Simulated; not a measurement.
# ZrO2 (P2_1/c):V_Zr, thermodynamic levels from a 96-atom cell, part 2 of 2

Aim: at which Fermi levels does V_Zr in ZrO2 (P2_1/c) change its charge? The model is a cell of 96 host atoms with 1 Zr taken out.

Place-levels on r2SCAN runs: charge-transition levels and formation energies with image-charge correction and potential alignment at the atomic sites; PAW set soft_1.

So far. Step 3 (place-levels, r2SCAN): Under r2SCAN the gap is 4.16 eV, (0/−1) 0.21, (−1/−2) 0.56, (−2/−3) 0.62, (−3/−4) 0.96 eV.

## 3. place-levels, r2SCAN (continued)

Levels between the charges placed, in eV above the valence top:

```csv
,gap (eV),(0/−1),(−1/−2),(−2/−3),(−3/−4)
r2SCAN,4.16,0.21,0.56,0.62,0.96
```

Corrections by state:

```csv
charge,moment (μB),image terms and alignment (eV),band filling (eV),ε used,"over the lowest of its charge, as the program ranks them, band filling apart (eV)"
0,2.0,0.000,-,-,0.000
−1,1.0,0.482,-,"principal values (17.55, 22.75, 24.92)",0.000
−2,2.0,1.091,-,"principal values (17.55, 22.75, 24.92)",0.000
−3,1.0,1.852,-,"principal values (17.55, 22.75, 24.92)",0.000
−4,0.0,2.691,-,"principal values (17.55, 22.75, 24.92)",0.000
0,0.0,0.000,-,-,0.457
−1,3.0,0.491,-,"principal values (17.55, 22.75, 24.92)",0.211
−2,0.0,1.141,-,"principal values (17.55, 22.75, 24.92)",0.763
```

The charged structures listed were also run neutral, and place-levels reads from each pair, by the potential or the spins, how wide the charge is by which they differ; that can be the carrier of either run.

```csv
charge,rms radius (Å),spread where it is widest against the cell (Å),wide from (Å),reading
−1,4.7,2.97,1.81,wide
−2,6.3,3.75,1.81,wide
−3,6.2,3.64,1.76,wide
−4,6.4,3.91,1.76,wide
```

The neutral runs of these pairs need not share the spin of the lowest neutral state, and very wide values only mean spread over the cell.

From the program's caveats on the states, each cut to its opening words:

- charge 0 (2 μB): the far atoms show a dipole or second moment of the defect's charge, for which the correction takes or leaves out 0.123 eV: further moments aren't read, and [...]
- charge 0 (2 μB), −4: its displacements don't fall off away from the defect: farther atoms stand 0.023 Å off the host's places
- charge 0 (2 μB), −1 (1 μB), −2 (2 μB), −3 (1 μB), −1 (3 μB): flagged: stability check not made
- charge −1 (1 μB): it parts from the run at its places by a charge that spreads by about 3 Å along one vector (1.8 Å or more is wide), by its potential at epsilon [[5.41, 0, [...]
- charge −1 (1 μB): the far atoms show a dipole or second moment of the defect's charge, for which the correction takes or leaves out 0.133 eV: further moments aren't read, and [...]
- charge −1 (1 μB): its displacements don't fall off away from the defect: farther atoms stand 0.03 Å off the host's places
- charge −2 (2 μB): it parts from the run at its places by a charge that spreads by about 3.7 Å along one vector (1.8 Å or more is wide), by its potential at epsilon [[5.41, 0, [...]
- charge −2 (2 μB): the far atoms show a dipole or second moment of the defect's charge, for which the correction takes or leaves out 0.095 eV: further moments aren't read, and [...]
- charge −2 (2 μB): its displacements don't fall off away from the defect: farther atoms stand 0.024 Å off the host's places
- charge −3 (1 μB), −2: it parts from the run at its places by a charge that spreads by about 3.6 Å along one vector (1.8 Å or more is wide), by its potential at epsilon [[5.41, 0, [...]
- charge −3 (1 μB): the far atoms show a dipole or second moment of the defect's charge, for which the correction takes or leaves out 0.055 eV: further moments aren't read, and [...]
- charge −3 (1 μB): its displacements don't fall off away from the defect: farther atoms stand 0.027 Å off the host's places
- charge −4: it parts from the run at its places by a charge that spreads by about 3.9 Å along one vector (1.8 Å or more is wide), by its potential at epsilon [[5.41, 0, [...]
- charge 0: its alignment with the host at atomic sites is doubtful: the mean over the far sites moves by +0.0737 eV from their farther parts to their nearer, more than [...]

Chemical potentials of the elements' reference phases, run alike. Formation energies (elemental references), with the Fermi level at the valence top and at the conduction bottom (gap 4.16 eV):

```csv
charge,at valence top (eV),at conduction bottom (eV),correction included (eV)
0,17.50,17.50,0.00
−1,17.71,13.55,0.48
−2,18.27,9.95,1.09
−3,18.88,6.41,1.85
−4,19.84,3.21,2.69
```

| Fermi level (eV) | lowest formation energy (eV) |
| --- | --- |
| 0.00 | 17.50 |
| 0.38 | 17.33 |
| 0.76 | 16.62 |
| 1.13 | 15.31 |
| 1.51 | 13.80 |
| 1.89 | 12.29 |
| 2.27 | 10.76 |
| 2.65 | 9.25 |
| 3.03 | 7.74 |
| 3.40 | 6.23 |
| 3.78 | 4.72 |
| 4.16 | 3.21 |

## 4. Levels against the band edges, PBEsol

PBEsol on the same structure is run to see how far the result rests on the functional, though not on the errors that semilocal functionals share; the sampling changes too, to one point at (¼, ¼, ¼), so differences hold both changes.

The input, qm4.pbesol/input.yaml:

```yaml
crystal:
  checkpoint: "../qm4.relax.run"
  host: checkpoint
total_charge: -4
basis:
  ecutwfc: 420
  xc_grid: 2
hamiltonian:
  xc: pbesol
  pseudopotentials: { kind: paw, paw: { folder: soft_1 }, xc_functional: pbe }
kpoints:
  mp_grid: { grid: [1, 1, 1], shift: [0.25, 0.25, 0.25] }
scf:
  occupations: { method: fermi_dirac, width: 0.01 }
  max_iter: 60
output:
  forces: true
  eigenvalues: true
  charged_corrections:
    epsilon: [[5.41, 0.0, 0.17], [0.0, 5.46, 0.0], [0.17, 0.0, 5.06]]
    static_epsilon: [[24.57, 0.0, 1.56], [0.0, 22.75, 0.0], [1.56, 0.0, 17.9]]
    defect_position: [0.638072, 0.521056, 0.60488]
checkpoint:
  write: "../qm4.pbesol.run"
  compress: false
  write_wavefunctions: false
  write_every: 100000
```

The job ended after 2.1 s (1 × NVIDIA GB200 with 32 threads of Arm Neoverse V2, shared host; peak memory 1.4 GiB).

The input, levels.pbesol.yaml:

```yaml
host:
  run: host.pbesol.run
states: [qm4.pbesol.run, qm3_M1.pbesol.run, qm2.pbesol.run, qm2_M2.pbesol.run, qm1_M1.pbesol.run, qm1_M3.pbesol.run, q0.pbesol.run, q0_M2.pbesol.run]
geometry_from:
  qm4.pbesol.run: qm4.relax.run
  qm3_M1.pbesol.run: qm3_M1.relax.run
  qm2.pbesol.run: qm2.relax.run
  qm2_M2.pbesol.run: qm2_M2.relax.run
  qm1_M1.pbesol.run: qm1_M1.relax.run
  qm1_M3.pbesol.run: qm1_M3.relax.run
  q0.pbesol.run: q0.relax_smeared.run
  q0_M2.pbesol.run: q0_M2.relax.run
  host.pbesol.run: host.relax.run
chemical_potentials:
  Zr:
    energy: -4128.657741
    dataset: "<sha256 of the dataset>"
```

Command:

```
$ dft place-levels levels.pbesol.yaml -- --threads 32 --pin off --max-ram 56524MiB --backend cuda --max-vram 78GiB
```

Log:

```text
(0/-1) 0.567 eV above the valence edge, 3.028 eV under the conduction edge; not on the lower envelope
[...]
(-3/-4) 0.592 eV above the valence edge, 3.003 eV under the conduction edge
[...]
formation energy of charge 0: +16.484 eV with the Fermi level at the valence edge
formation energy of charge -1: +17.051 eV with the Fermi level at the valence edge
formation energy of charge -2: +17.247 eV with the Fermi level at the valence edge
formation energy of charge -3: +17.528 eV with the Fermi level at the valence edge
formation energy of charge -4: +18.120 eV with the Fermi level at the valence edge
  edges by pbesol, gap 3.595 eV; the host is sampled to repeats of 14.68 Å
[... the lines on each state left out ...]
```

Elapsed: 0.44 s, on 32 threads.

Under PBEsol the gap is 3.60 eV, (0/−1) 0.57, (−1/−2) 0.20, (−2/−3) 0.28, (−3/−4) 0.59 eV; the steps are inverted, so the lowest state changes at (0/−3) 0.35 eV; the stage before (r2SCAN, at other k-points) gave a gap of 4.16 eV and levels within 0.36 eV of these.

## 5. The ladder

Levels between neighbouring charges, in eV above each run's own valence top:

```csv
,gap (eV),(0/−1),(−1/−2),(−2/−3),(−3/−4),GPU time a state at this stage (restarts are quicker than cold starts)
"r2SCAN, 2×2×2 shifted mesh",4.16,0.21,0.56,0.62,0.96,10 s
"PBEsol on r2SCAN structures, (¼, ¼, ¼)",3.60,0.57,0.20,0.28,0.59,2.7 s
```

## 6. Results

- gap of the host: 4.16 eV (r2SCAN)
- level (0/minus 1): 0.21 eV above the valence top
- level (minus 1/minus 2): 0.56 eV above the valence top
- level (minus 2/minus 3): 0.62 eV above the valence top
- level (minus 3/minus 4): 0.96 eV above the valence top
- lowest of the charges placed, just above the valence top (0.02 eV): 0
- lowest of the charges placed, just below the conduction bottom (0.02 eV): −4
- lowest formation energy at mid-gap of the charges run, elemental references: 11.52 eV

In words: Of the charges placed (−4, −3, −2, −1 and 0), the lowest changes at 0.21 eV (0/−1), 0.56 eV (−1/−2), 0.62 eV (−2/−3) and 0.96 eV (−3/−4) above the valence top, in a gap of 4.16 eV. (0/−1), (−1/−2) and (−2/−3) lie nearer to a band edge than the share of the finite-size correction in them (0.48, 0.61 and 0.76 eV), and that correction holds for a localised charge alone. Charges above 0 and below −4 were not placed, so these runs say nothing of levels that involve them. States placed: 0 at 2 μB and 0 μB; −1 at 1 μB and 3 μB; −2 at 2 μB and 0 μB; −3 at 1 μB; −4 at 0 μB. Other spin states or structures, where not listed, weren't placed. Corrections reach 2.7 eV, so the cell is small for these charges and their levels are rough. The program doubts the alignment of potentials for at least one state, a sign that the cell is small. What this leaves open: r2SCAN makes the gap too small and tends to spread out bound carriers; where a gas molecule sets a chemical potential or the host's formation energy, its binding is uncorrected; force components of up to 0.12 eV/Å remain in a run at the final settings.

[Logs are printed without paths, hosts, clocks, repeated set-up lines and the standing remarks that a program may print on its own settings, such as how far it seeks lower states.]

[Hosts, paths, dates, database ids (printed as entryN), source tags and the programs' standing remarks are cut or masked in the printed files.]

[Where a table of states has a column of steps, it counts the stored structures, which are thinned; the runs took as many ionic steps or more.]

[A defect's name tells the site on which it was built; relaxed atoms can leave that site.]

[For some hosts the program warned that the k-mesh of the response run may be too coarse for force constants and the static dielectric constant; such warnings are not shown here.]
